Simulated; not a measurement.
**The gap of SnO2 (Cassiterite): a ladder of methods and an error budget**

Wanted: the gap of SnO2 (Cassiterite) by functionals, hybrids and G0W0, carried to the basis limit, with what remains uncertain.

Main program and level: unnamed code; density functionals, hybrids, G0W0, plane waves, PAW.

**Experimental background.**

- Gap 3.6 eV: experimental gap quoted from earlier work; bulk crystal (quoted in “Study on the Photocatalytic Properties of Flower-Shaped SnO2”, 2022, pmc:9565917).

## Step 1: The structure

The structure is tetragonal, space group P4_2/mnm (No. 136). Conventional cell: a = 4.738 Å, b = 4.738 Å, c = 3.187 Å, α = 90.00°, β = 90.00°, γ = 90.00°. Sn has 6 O at 2.05 to 2.06 Å nearest. Nearest to O lie 3 Sn at 2.05 to 2.06 Å. Farther neighbours and most contacts between anions are not listed.

The cell and positions come from the Crystallography Open Database and are kept as given unless a step says otherwise. The default PAW set here is soft_1. Its files were made with PBE; for other functionals the partial waves and projectors stay those of PBE.

## Step 2: PBE bands

The cheap functional maps the bands first; the places of the edges decide which points the dearer methods must see.

This step: DFT, PBE, plane waves, PAW.

Contents of input.yaml:

```yaml
crystal:
  lattice:
    - [4.738, 0.0, 0.0]
    - [0.0, 4.738, 0.0]
    - [0.0, 0.0, 3.1865]
  atoms:
    - { symbol: Sn, position: [0.0, 0.0, 0.0] }
    - { symbol: Sn, position: [0.5, 0.5, 0.5] }
    - { symbol: O, position: [0.3071, 0.3071, 0.0] }
    - { symbol: O, position: [0.1929, 0.8071, 0.5] }
    - { symbol: O, position: [0.6929, 0.6929, 0.0] }
    - { symbol: O, position: [0.8071, 0.1929, 0.5] }
kpoints:
  mp_grid: { grid: [6, 6, 8] }
  band_path:
    path:
      - [[0.0, 0.0, 0.0], [0.0, 0.5, 0.0], [0.5, 0.5, 0.0], [0.0, 0.0, 0.0], [0.0, 0.0, 0.5], [0.0, 0.5, 0.5], [0.5, 0.5, 0.5], [0.0, 0.0, 0.5]]
      - [[0.0, 0.5, 0.0], [0.0, 0.5, 0.5]]
      - [[0.5, 0.5, 0.0], [0.5, 0.5, 0.5]]
    npoints: 10
hamiltonian:
  xc: pbe
  pseudopotentials: { kind: paw, paw: { folder: "./paw" } }
scf:
  occupations: { method: fermi_dirac, width: 0.02 }
  n_extra_bands: 6
output:
  eigenvalues: true
  forces: true
  stress: true
  write_density: true
  write_potential: true
  elf: true
  volumetric_format: npy
```

Started as:

```console
$ dft run input.yaml --threads 3 --pin off --max-ram 92160MiB --backend cuda --events-out ev --progress --plain --runs-dir out --devices 1 --max-vram 13GiB
```

Numbers of over 12 decimals in the logs are rounded to 6 here.

Output:

```text
scf.n_extra_bands = 6 over 26 filled bands (N_el = 52.0): the run solves 32 bands
GPUs: using 1 of 1 available (devices: 1).
Engine: dft, x86_64-unknown-linux-gnu
Pseudopotentials: kind: paw
Pseudopotential: Sn, paw, valence charge 14, recommended cutoff 420 eV (normal), <dir>
Pseudopotential: O, paw, valence charge 6, recommended cutoff 420 eV (normal), <dir>
Functional definition: PBE
  parameter kappa = 0.804
  parameter beta = 0.066725
  exchange = pbe_x(kappa = kappa, mu = beta*pi^2/3)
  correlation = pbe_c(beta = beta)
device memory: the entry about to start is reckoned to put 2.2 GiB on a device that reports 72.9 GiB free (of which the cap on the GPU budget leaves the run 13.0 GiB)
GPU FFT provider: cuFFT
GPU libraries: cuBLAS 13.8.2, cuFFT 12.4.0, cuSOLVER 12.3.4
Crystal: 6 atoms, lattice volume = 71.533 Å³
Basis set: ecut = 420 eV, 1411 PW (Γ), exchange–correlation on 64×64×48 points (8 copies of the dense FFT grid, shifted against one another)
Bands: 32, of which v1, the nominal top of the filled ones, is band 26 counted from 1 (25 counted from 0)
Symmetry: 16 space group operations
Space group: P42/mnm (ITA 136), of the structure as read, at distance tolerance 4.2e-5 Å
k-points: 50 of 288
Non-local potential: Sn, projectors of the file, l = 0: 2, l = 1: 2, l = 2: 2, l = 3: 1
Non-local potential: O, projectors of the file, l = 0: 2, l = 1: 2, l = 2: 1
PAW form: soft (Blöchl's): semilocal exchange-correlation on the pseudo side does not see the compensation charge
PAW one-centre angular grid: Sn, 590 points (default); XC on 64 Gauss nodes
PAW one-centre angular grid: O, 110 points (default); XC on 64 Gauss nodes
Initial density: superposition of atomic densities (chi_scale 0.1, normalization cell, long waves kept (reshape's long-wave potential 0.00 eV rms))
Initial wavefunctions: pseudopotential atomic-orbital guess
GPU buffer pool allocated for 24576 grid points (all kernels)
GPU transforms: local potential and band sums: pruned to the plane-wave sphere, on 32×32×24
Functional: x = pbe(κ = 0.804, μ = 0.219515), c = pbe(β = 0.066725)
SCF iter   1: F=—  HF=-14318.860825 eV  |F-HF|=—  |Δ(HF+E_count)|=         —  Δρ=8.13e-2  dr2=3.77e0  ethr=3.10e-3  ⟨swp⟩=6.6  Hψ=7168  notcnv=0
preconditioner: auto → Resta (q_TF=auto, 2.587 Å⁻¹)  ε∞=3.5  [insulator: Δε(μ)=1.761 eV  Ē_g=20.189 eV  σ=0.020 eV  W_gap=1.00  n_scr=18 (ndim 8)  ℏωp=31.7 eV  f_vac=0.000  D(μ)=0.00/eV (n_scr^D=0)  ε∞_Penn≈3.5]
SCF iter   2: F=—  HF=-14318.056703 eV  |F-HF|=—  |Δ(HF+E_count)|=   8.04e-1  Δρ=3.73e-2  dr2=5.14e-1  ethr=3.10e-3  ⟨swp⟩=2.2  Hψ=2992  notcnv=0  defer=100
SCF iter   3: F=—  HF=-14318.009401 eV  |F-HF|=—  |Δ(HF+E_count)|=   4.73e-2  Δρ=1.38e-2  dr2=8.00e-2  ethr=9.89e-4  ⟨swp⟩=2.4  Hψ=1900  notcnv=0  defer=100
SCF iter   4: F=—  HF=-14318.019870 eV  |F-HF|=—  |Δ(HF+E_count)|=   1.05e-2  Δρ=1.76e-3  dr2=2.36e-3  ethr=1.54e-4  ⟨swp⟩=3.0  Hψ=2498  notcnv=0  defer=100
SCF iter   5: F=—  HF=-14318.021775 eV  |F-HF|=—  |Δ(HF+E_count)|=   1.90e-3  Δρ=6.66e-4  dr2=2.33e-4  ethr=4.53e-6  ⟨swp⟩=2.0  Hψ=2934  notcnv=0  defer=100
SCF iter   6: F=—  HF=-14318.021938 eV  |F-HF|=—  |Δ(HF+E_count)|=   1.63e-4  Δρ=8.08e-5  dr2=4.26e-6  ethr=4.48e-7  ⟨swp⟩=2.0  Hψ=2488  notcnv=0  defer=100
SCF iter   7: F=—  HF=-14318.022057 eV  |F-HF|=—  |Δ(HF+E_count)|=   1.19e-4  Δρ=1.37e-5  dr2=1.32e-7  ethr=8.20e-9  ⟨swp⟩=2.3  Hψ=2575  notcnv=0  defer=100
SCF iter   8: F=-14318.022057 eV  HF=-14318.022057 eV  |F-HF|=7.53e-9  |Δ(HF+E_count)|=   1.46e-7  Δρ=2.70e-6  dr2=5.94e-9  ethr=1.92e-10  ⟨swp⟩=15.4  Hψ=12926  notcnv=0
SCF 1 converged in 8 iterations: F = -14318.022057 eV  dr2 = 5.94e-9
[...]
device memory: the entry about to start is reckoned to put 2.8 GiB on a device that reports 73.5 GiB free (of which the cap on the GPU budget leaves the run 13.0 GiB)
NSCF: frozen V_eff on 93 k-points, pencils in batches of 32, up to order 144
SCF converged after 8 iterations
Free energy (F): -14318.022057 eV
Harris-Foulkes:  -14318.022057 eV  (|F-HF|=7.53e-9)
Internal energy: -14318.022057 eV  (E = F + TS)
E sigma→0 (E₀):  -14318.022057 eV
Fermi energy:    10.205580 eV
--- Per-component energies (eV) ---
  E_band       = -112.160450
  E_kinetic    = 1020.746272
  E_local      = -3165.574367  (includes V_loc(G=0)·N_el)
  E_nonlocal   = 501.828610
  E_hartree    = 1445.569928
  E_xc         = -536.694176
  E_vxc        = -525.122428  (∫ρ·V_xc dr)
  E_paw        = -9401.050504  (= ΣΔE_a)
  E_vpaw       = -835.182344  (= ΣTr[D̂ρ^β])
  E_aug_tail   = 0.003959  (compensation charges beyond the density's cutoff)
  E_ewald      = -4182.851779
  E_smearing   = -0.000000  (= −TS)
  E_closure    = 0.000000  (closes the sum)
  Σ components = -14318.022057   (vs F -14318.022057, Δ=0.00e0)
--- Forces (eV/Å), atoms counted from 1 ---
  atom   1  Sn     0.00000000     0.00000000    -0.00000000
  atom   2  Sn     0.00000000     0.00000000     0.00000000
  atom   3  O     -0.19158187    -0.19158187     0.00000000
  atom   4  O      0.19158187    -0.19158187    -0.00000000
  atom   5  O      0.19158187     0.19158187    -0.00000000
  atom   6  O     -0.19158187     0.19158187     0.00000000
  max |Σ_I F_I| component: 5.55e-17 eV/Å
--- Stress (GPa, compression-positive) ---
       10.075954       0.000000       0.000000
        0.000000      10.075954       0.000000
        0.000000       0.000000      13.000135
  P = ⅓ Tr σ = 11.0507 GPa (110.507 kbar)
--- Band table (eV; the first three rows and the last of 50) ---
  k-point 0: bands = [... 22 lower, 8.3458, 8.7924, 8.7924, 9.5637, 10.8473, 15.7375, 15.9422, 15.9422, ... 2 higher]
  k-point 1: bands = [... 22 lower, 7.7672, 8.8286, 8.8286, 9.4335, 11.8074, 16.0535, 16.5919, 16.5919, ... 2 higher]
  k-point 2: bands = [... 22 lower, 7.0535, 8.7282, 8.7282, 9.0652, 13.4215, 16.5213, 18.0216, 18.0216, ... 2 higher]
  k-point 49: bands = [... 22 lower, 8.5966, 8.5966, 8.7325, 8.7325, 14.5096, 14.5096, 18.4663, 18.4663, ... 2 higher]
```

Run time: 14 s. Hardware: 1 × NVIDIA H100 80GB HBM3 (shared by 6 runs) with 3 threads of AMD EPYC 7R13 (Zen 3), shared host; peak memory 0.94 GiB.

Numbers from this step:

```
pressure             : 11.05 GPa
filled bands         : 26
gap                  : 1.284 eV
valence top at       : Γ
conduction bottom at : Γ
least direct gap     : 1.284 eV
```

The gap is direct, at Γ. The pressure of 11 GPa says that this functional would expand the cell; it is kept.

Electronic bands along the path, in eV, zero at the top of the highest nominally filled band:

| point | band 23 | band 24 | band 25 | band 26 | band 27 | band 28 | band 29 | band 30 |
| --- | --- | --- | --- | --- | --- | --- | --- | --- |
| Γ | -1.22 | -0.77 | -0.77 | 0.00 | 1.28 | 6.17 | 6.38 | 6.38 |
| halfway | -1.20 | -1.18 | -0.73 | -0.29 | 2.57 | 5.71 | 6.64 | 6.82 |
| X | -1.18 | -1.18 | -0.63 | -0.63 | 4.45 | 4.45 | 7.12 | 7.12 |
| halfway | -1.23 | -1.23 | -0.77 | -0.77 | 4.65 | 4.65 | 7.34 | 7.34 |
| M | -1.30 | -1.30 | -0.90 | -0.90 | 4.85 | 4.85 | 7.55 | 7.55 |
| halfway | -1.26 | -1.17 | -0.82 | -0.48 | 3.35 | 5.44 | 7.00 | 7.09 |
| Γ | -1.22 | -0.77 | -0.77 | 0.00 | 1.28 | 6.17 | 6.38 | 6.38 |
| halfway | -2.51 | -0.84 | -0.84 | -0.50 | 3.86 | 6.96 | 8.46 | 8.46 |
| Z | -1.65 | -1.65 | -1.25 | -1.25 | 6.24 | 6.24 | 9.79 | 9.79 |
| halfway | -1.42 | -1.42 | -1.12 | -1.12 | 6.35 | 6.35 | 8.86 | 8.86 |
| R | -1.10 | -1.10 | -0.69 | -0.69 | 6.52 | 6.52 | 8.10 | 8.10 |
| halfway | -1.01 | -1.01 | -0.97 | -0.97 | 5.55 | 5.55 | 8.74 | 8.74 |
| A | -0.97 | -0.97 | -0.83 | -0.83 | 4.95 | 4.95 | 8.90 | 8.90 |
| halfway | -1.26 | -1.25 | -1.04 | -0.97 | 5.72 | 6.26 | 8.05 | 9.94 |
| Z | -1.65 | -1.65 | -1.25 | -1.25 | 6.24 | 6.24 | 9.79 | 9.79 |
| jump to X | -1.18 | -1.18 | -0.63 | -0.63 | 4.45 | 4.45 | 7.12 | 7.12 |
| halfway | -1.26 | -1.26 | -0.83 | -0.83 | 5.60 | 5.60 | 8.80 | 8.80 |
| R | -1.10 | -1.10 | -0.69 | -0.69 | 6.52 | 6.52 | 8.10 | 8.10 |
| jump to M | -1.30 | -1.30 | -0.90 | -0.90 | 4.85 | 4.85 | 7.55 | 7.55 |
| halfway | -0.86 | -0.86 | -0.86 | -0.86 | 5.19 | 5.19 | 8.83 | 8.83 |
| A | -0.97 | -0.97 | -0.83 | -0.83 | 4.95 | 4.95 | 8.90 | 8.90 |

Valence density in the ab plane at fractional z = 0.000, with atoms of Sn and O within 0.2 Å of it. It is the smooth field of the valence electrons, not physical close to the nuclei.

Values in e/Å³, 14 rows by 14 columns, each cell a mean:
```
 9  6  2  0  0  0  0  0  0  0  0  1  3  7
 4  2  1  0  0  0  0  0  0  1  1  1  1  3
 1  0  0  0  0  0  0  0  1  3  3  1  1  1
 0  0  0  0  0  0  0  1  3  6  6  3  1  0
 0  0  0  0  0  0  0  1  3  6  6  3  1  0
 0  0  0  0  0  0  0  0  1  3  3  1  0  0
 0  0  0  0  0  0  0  0  0  1  1  0  0  0
 0  0  0  1  2  1  1  0  0  0  0  0  0  0
 0  0  1  3  6  4  1  0  0  0  0  0  0  0
 0  0  1  5  8  6  2  0  0  0  0  0  0  0
 0  0  1  3  5  3  1  0  0  0  0  0  0  0
 2  1  1  1  1  1  0  0  0  0  0  0  1  2
 7  4  1  0  0  0  0  0  0  0  0  0  2  6
12  7  2  0  0  0  0  0  0  0  0  1  4  9
```
Columns run along a (4.7 Å), rows up along b (4.7 Å). Atoms in or near the plane, at fractional coordinates: Sn at (0.00, 0.00), O at (0.31, 0.31), O at (0.69, 0.69).

Electrostatic potential energy in the ab plane at fractional z = 0.000, with atoms of Sn and O within 0.2 Å of it. With pseudopotentials it is smooth inside the atoms' cores, unlike the true potential.

Ten even steps from '0' (-29 eV) to '9' (16 eV), each cell a mean:
```
95268999998437
32479999987633
45789999732564
88899998300278
99999998200389
99999988623799
99999888888999
99975688899999
99720168999999
88600059999998
67720279999876
23576799998742
74378999998525
97268999998439
```
Columns run along a (4.7 Å; values clipped at the 3rd and 97th percentile), rows up along b (4.7 Å). Atoms in or near the plane, at fractional coordinates: Sn at (0.00, 0.00), O at (0.31, 0.31), O at (0.69, 0.69).

## Step 3: LDA

A second semilocal functional shows how much of the gap hangs on that choice alone.

This step: DFT, LDA, plane waves, PAW.

Contents of input.yaml:

```yaml
crystal:
  lattice:
    - [4.738, 0.0, 0.0]
    - [0.0, 4.738, 0.0]
    - [0.0, 0.0, 3.1865]
  atoms:
    - { symbol: Sn, position: [0.0, 0.0, 0.0] }
    - { symbol: Sn, position: [0.5, 0.5, 0.5] }
    - { symbol: O, position: [0.3071, 0.3071, 0.0] }
    - { symbol: O, position: [0.1929, 0.8071, 0.5] }
    - { symbol: O, position: [0.6929, 0.6929, 0.0] }
    - { symbol: O, position: [0.8071, 0.1929, 0.5] }
kpoints:
  mp_grid: { grid: [6, 6, 8] }
  band_path:
    path:
      - [0.0, 0.0, 0.0]
      - [0.0, 0.5, 0.0]
      - [0.5, 0.5, 0.0]
      - [0.0, 0.0, 0.5]
      - [0.0, 0.5, 0.5]
      - [0.5, 0.5, 0.5]
    npoints: 1
hamiltonian:
  xc: lda
  pseudopotentials: { kind: paw, paw: { folder: "./paw" } }
scf:
  occupations: { method: fixed }
  n_extra_bands: 6
output:
  eigenvalues: true
  forces: true
  stress: true
```

Output:

```text
Warning: <dir> the record states the generating functional pbe (its physics header spells it `PBE`), which answers neither for hamiltonian.xc's functional nor for the lda family's — results may be inconsistent (PPs are generated against a specific XC)
[...]
GPUs: using 1 of 1 available (devices: 1).
[...]
GPU FFT provider: cuFFT
[...]
k-point 0: bands = [... 22 lower, 7.9413, 8.3980, 8.3980, 9.1952, 10.3352, 15.1100, 15.3133, 15.3133, ... 2 higher]
  k-point 1: bands = [... 22 lower, 7.3475, 8.4359, 8.4359, 9.0609, 11.3029, 15.4321, 15.9681, 15.9681, ... 2 higher]
  k-point 2: bands = [... 22 lower, 6.6358, 8.3366, 8.3366, 8.6813, 12.9033, 15.9087, 17.3954, 17.3954, ... 2 higher]
  k-point 49: bands = [... 22 lower, 8.2008, 8.2008, 8.3521, 8.3521, 13.9137, 13.9137, 17.8002, 17.8002, ... 2 higher]
[key lines of the parts left out:]
SCF converged after 8 iterations
Free energy (F): -13980.537506 eV
Fermi energy:    9.195169 eV
P = ⅓ Tr σ = -1.0447 GPa (-10.447 kbar)
```

The job ended after 8.1 s (1 × NVIDIA H100 80GB HBM3 (shared by 6 runs) with 3 threads; peak memory 0.91 GiB; 4.6 s of CPU time).

This step gave:

```yaml
pressure: -1.045 GPa
gap: 1.140 eV
valence_top_at: Γ
conduction_bottom_at: Γ
least_direct_gap: 1.140 eV
```

The gap stands −0.14 eV against PBE.

## Step 4: PBE+SOC

The many-body steps leave out spin-orbit coupling, so its effect is taken from a two-component run, with twice the bands.

This step: DFT, PBE with spin-orbit coupling, plane waves, PAW.

Changes to input.yaml since step 3:

```diff
@@ -24,7 +24,10 @@
 hamiltonian:
-  xc: lda
-  pseudopotentials: { kind: paw, paw: { folder: "./paw" } }
+  xc: pbe
+  pseudopotentials: { kind: paw_fr, paw: { folder: "./paw" } }
 scf:
-  occupations: { method: fixed }
-  n_extra_bands: 6
+  occupations: { method: fermi_dirac, width: 0.02 }
+  n_extra_bands: 12
+magnetization:
+  noncollinear: true
+  spin_orbit: true
 output:
```

Output:

```text
[...]
GPUs: using 1 of 1 available (devices: 1).
[...]
non-collinear run that drives no moment, with spin-orbit: no starting moment large enough to seed its density (crystal.atoms[].spin), no starting occupations that ask for one, no magnetisation constraint and no magnetic field, so the semilocal B_xc is pinned to zero
[...]
k-point 1: bands = [... 48 lower, 8.8345, 8.8345, 9.4300, 9.4300, 11.8082, 11.8082, 16.0560, 16.0560, ... 8 higher]
  k-point 2: bands = [... 48 lower, 8.7289, 8.7289, 9.0619, 9.0619, 13.4215, 13.4215, 16.5226, 16.5226, ... 8 higher]
  k-point 49: bands = [... 48 lower, 8.7294, 8.7294, 8.7294, 8.7294, 14.5065, 14.5065, 14.5065, 14.5065, ... 8 higher]
[key lines of the parts left out:]
SCF converged after 8 iterations
Magnetization: |M| = 0.0000 μB,  M = (+0.0000, +0.0000, +0.0000) μB
Free energy (F): -14322.281515 eV
Fermi energy:    10.205077 eV
P = ⅓ Tr σ = 11.0092 GPa (110.092 kbar)
```

Elapsed: 19 s, on 1 × NVIDIA H100 80GB HBM3 (shared by 6 runs) with 3 threads; peak memory 0.97 GiB; 25 s of CPU time.

This step gave:

```
pressure             : 11.01 GPa
gap                  : 1.290 eV
valence top at       : Γ
conduction bottom at : Γ
least direct gap     : 1.290 eV
```

The gap stands +0.01 eV against PBE.

## Step 5: HSE06

The screened hybrid is the usual rung above semilocal functionals: a quarter of exact exchange, cut off beyond a few ångström.

This step: DFT, HSE06, plane waves, PAW.

Changes to input.yaml since step 4:

```diff
@@ -13,3 +13,3 @@
 kpoints:
-  mp_grid: { grid: [6, 6, 8] }
+  mp_grid: { grid: [4, 4, 4] }
   band_path:
@@ -24,13 +24,8 @@
 hamiltonian:
-  xc: pbe
-  pseudopotentials: { kind: paw_fr, paw: { folder: "./paw" } }
+  xc: hse06
+  pseudopotentials: { kind: paw, paw: { folder: "./paw" } }
 scf:
-  occupations: { method: fermi_dirac, width: 0.02 }
-  n_extra_bands: 12
-magnetization:
-  noncollinear: true
-  spin_orbit: true
+  occupations: { method: fixed }
+  n_extra_bands: 6
 output:
   eigenvalues: true
-  forces: true
-  stress: true
```

Output:

```text
[...]
GPUs: using 1 of 1 available (devices: 1).
[...]
davidson cushion auto → on  (no smearing: the cushion is to keep the highest requested band from converging to the state above it; pin scf.eigensolver.cushion to override)
[...]
GPU FFT provider: cuFFT
GPU libraries: cuBLAS 13.8.2, cuFFT 12.4.0, cuSOLVER 12.3.4
Crystal: 6 atoms, lattice volume = 71.533 Å³
Basis set: ecut = 420 eV, 1411 PW (Γ)
[...]
Fermi energy:    8.223238 eV
[...]
--- Band table (eV; the first three rows and the last of 18) ---
  k-point 0: bands = [... 22 lower, 7.2037, 7.5129, 7.5129, 8.2232, 11.2634, 16.4246, 16.4726, 16.4726, ... 2 higher]
  k-point 1: bands = [... 22 lower, 5.8753, 7.4275, 7.4275, 7.6896, 13.9429, 17.3821, 18.7124, 18.7124, ... 2 higher]
  k-point 2: bands = [... 22 lower, 6.4624, 6.4624, 6.8751, 6.8751, 16.6159, 16.6159, 20.0697, 20.0697, ... 2 higher]
  k-point 17: bands = [... 22 lower, 7.2581, 7.2581, 7.3193, 7.3193, 15.1395, 15.1395, 19.0695, 19.0695, ... 2 higher]
[key lines of the parts left out:]
Free energy (F): -14325.695407 eV
```

The job ended after 35 s (1 × NVIDIA H100 80GB HBM3 (shared by 6 runs) with 3 threads; peak memory 1.3 GiB).

Numbers from this step:

- gap: 3.040 eV
- valence top at: Γ
- conduction bottom at: Γ
- least direct gap: 3.040 eV

The gap stands +1.76 eV against PBE.

## Step 6: PBE0

PBE0 keeps its quarter of exact exchange at all distances, which suits crystals with ε∞ near 4 best.

This step: DFT, PBE0, plane waves, PAW.

Changes to input.yaml since step 5:

```diff
@@ -24,3 +24,3 @@
 hamiltonian:
-  xc: hse06
+  xc: pbe0
   pseudopotentials: { kind: paw, paw: { folder: "./paw" } }
```

Output:

```text
[...]
GPUs: using 1 of 1 available (devices: 1).
[...]
GPU FFT provider: cuFFT
GPU libraries: cuBLAS 13.8.2, cuFFT 12.4.0, cuSOLVER 12.3.4
Crystal: 6 atoms, lattice volume = 71.533 Å³
Basis set: ecut = 420 eV, 1411 PW (Γ)
Bands: 32, of which v1, the nominal top of the filled ones, is band 26 counted from 1 (25 counted from 0)
Symmetry: 16 space group operations
[...]
k-points: 18 of 64
[...]
Fermi energy:    7.823112 eV
[...]
--- Band table (eV; the first three rows and the last of 18) ---
  k-point 0: bands = [... 22 lower, 6.8083, 7.1209, 7.1209, 7.8231, 11.5875, 16.7977, 16.8284, 16.8284, ... 2 higher]
  k-point 1: bands = [... 22 lower, 5.4728, 7.0281, 7.0281, 7.2826, 14.3078, 17.7697, 19.0833, 19.0833, ... 2 higher]
  k-point 2: bands = [... 22 lower, 6.0442, 6.0442, 6.4666, 6.4666, 17.0056, 17.0056, 20.4387, 20.4387, ... 2 higher]
  k-point 17: bands = [... 22 lower, 6.8537, 6.8537, 6.9132, 6.9132, 15.5106, 15.5106, 19.4260, 19.4260, ... 2 higher]
[key lines of the parts left out:]
Free energy (F): -14324.580113 eV
```

Elapsed: 25 s, on 1 × NVIDIA H100 80GB HBM3 (shared by 6 runs) with 3 threads; peak memory 1.3 GiB; 19 s of CPU time.

Numbers from this step:

```
gap                  : 3.764 eV
valence top at       : Γ
conduction bottom at : Γ
least direct gap     : 3.764 eV
```

The gap stands +2.48 eV against PBE.

[end of part 1 of 3]

[Paths, hosts, dates, memory and timing lines, banners, echoed tables and standing remarks are left out of the program output.]

[Logs are printed without paths, hosts, clocks, repeated set-up lines and the standing remarks that a program may print on its own settings, such as how far it seeks lower states.]

[Runs of the session that timed out or met a known fault of the program may be left out.]

[Cells called generated may have been cut or substituted from an entry of the Crystallography Open Database or the Materials Project.]

[Hosts, paths, dates, database ids (printed as entryN), source tags and the programs' standing remarks are cut or masked in the printed files.]
